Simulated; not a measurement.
# How (Rb,Cs)F changes with temperature

How do cells made at different temperatures differ in energy, pressure, forces, levels, charges and cost?

Computed with an electronic-structure code: Kohn-Sham DFT, PBEsol, PAW (set soft_2). Every run is a single point, with the atoms held where the recipe put them (cutoff of the plane-wave runs 420 eV, gaussian smearing of 0.05 eV).

First member: 72 atoms (18 Rb, 18 Cs, 36 F) placed at random at 3.34 g/cm³, melted at 1800 K for 10 ps at fixed volume with the Lennard-Jones and Coulomb ion parameters for SPC/E (Joung and Cheatham, J. Phys. Chem. B 112, 9020 (2008)), full charges. Snapshot at the end of a hold of 20 ps at 760 K and fixed volume.

Last member: 72 atoms (18 Rb, 18 Cs, 36 F) placed at random at 3.03 g/cm³, melted at 1800 K for 10 ps at fixed volume with the Lennard-Jones and Coulomb ion parameters for SPC/E (Joung and Cheatham, J. Phys. Chem. B 112, 9020 (2008)), full charges. Snapshot at the end of a hold of 20 ps at 1080 K and fixed volume.

The members:

```csv
temperature (K),reduced formula,atoms,valence electrons,k-mesh,basis,density (g/cm³)
760,CsRbF2,72,576,1×1×1,plane waves,3.34
840,CsRbF2,72,576,1×1×1,plane waves,3.26
900,CsRbF2,72,576,1×1×1,plane waves,3.20
990,CsRbF2,72,576,1×1×1,plane waves,3.12
1080,CsRbF2,72,576,1×1×1,plane waves,3.03
```

Each cell is one sample from a classical run, so sample-to-sample scatter enters every column; pressures lack the kinetic term.

The input of the first member, without its atom lines; other members have their own cell and atoms, and may differ in mesh, basis and outputs:

```yaml
crystal:
  lattice:
    - [13.1917, 0.0, 0.0]
    - [0.0, 13.1917, 0.0]
    - [0.0, 0.0, 13.1917]
  atoms:
    [... 72 lines ...]
kpoints:
  mp_grid: { grid: [1, 1, 1] }
hamiltonian:
  xc: pbesol
scf:
  occupations: { method: gaussian, width: 0.05 }
output:
  forces: true
  stress: true
  populations: intrinsic
  dos:
    method: { smearing: { sigma: 0.15 } }
    de: 0.1
    projected: { site_lists: { Cs: [Cs], F: [F], Rb: [Rb] } }
  eigenvalues: true
  write_density: true
  write_potential: true
  volumetric_format: npy
```

Results; charges are mean intrinsic-atomic-orbital charges in e:

```csv
temperature (K),energy less the first member's (meV/atom),pressure (GPa),r.m.s. force (eV/Å),gap (eV),q(Cs),q(F),q(Rb)
760,0.0,-0.693,0.301,3.59,+0.92,-0.89,+0.87
840,2.5,-2.12,0.261,3.37,+0.91,-0.88,+0.86
900,26.6,-1.18,0.295,3.58,+0.92,-0.89,+0.87
990,23.0,-1.35,0.285,3.36,+0.92,-0.89,+0.87
1080,79.2,-0.828,0.388,3.22,+0.92,-0.90,+0.87
```

The gap is that between the highest filled and lowest empty Kohn-Sham level on the run's k-points; tail or defect levels can set it.

Cost on 8 threads of Arm Neoverse V2, shared host:

```csv
temperature (K),atoms,basis,k-mesh,SCF cycles,time,host memory (GiB)
760,72,plane waves,1×1×1,9,15 s,2.6
840,72,plane waves,1×1×1,10,15 s,2.7
900,72,plane waves,1×1×1,9,15 s,2.7
990,72,plane waves,1×1×1,9,16 s,2.8
1080,72,plane waves,1×1×1,9,15 s,2.9
```

Times include the outputs that each run asked for, on hosts shared with other jobs.

The energy against the first member is lowest at 760 K (0.0 meV/atom) and highest at 1080 K (79.2 meV/atom), rising overall but not at every step; each member is a single configuration. The gap is lowest at 1080 K (3.22 eV) and highest at 760 K (3.59 eV), falling overall but not at every step; in single samples it varies with the configuration. The density spans 3.03 to 3.34 g/cm³, so the columns mix its effect with that of the temperature. The pressure is lowest at 840 K (-2.1 GPa) and highest at 760 K (-0.69 GPa), with no steady trend; the recipes set unlike densities, and the bond lengths of the classical model enter the pressure too. The r.m.s. force is lowest at 840 K (0.26 eV/Å) and highest at 1080 K (0.39 eV/Å), with no steady trend. The cells at 840 K partly crystallised in the classical run, so the series mixes kinds of structure.

**Limits.** Spin–orbit coupling is left out, which matters for the levels of the heavy elements. The network of bonds at the start is that of the classical potential that made the cell, and needn't be the one that DFT or experiment would give. The ion parameters were fitted for water, not for melts, so the starting structure of this cell may lie well off the real melt's. The coldest member lies under the melting points of the pure salts (RbF 1068 K and CsF 976 K), though mixtures near a eutectic melt much lower; whether it is supercooled wasn't checked. The cells aren't relaxed by DFT, which could reorder their energies.

[Logs are printed without paths, hosts, clocks, repeated set-up lines and the standing remarks that a program may print on its own settings, such as how far it seeks lower states.]

[Hosts, paths, dates, database ids (printed as entryN), source tags and the programs' standing remarks are cut or masked in the printed files.]
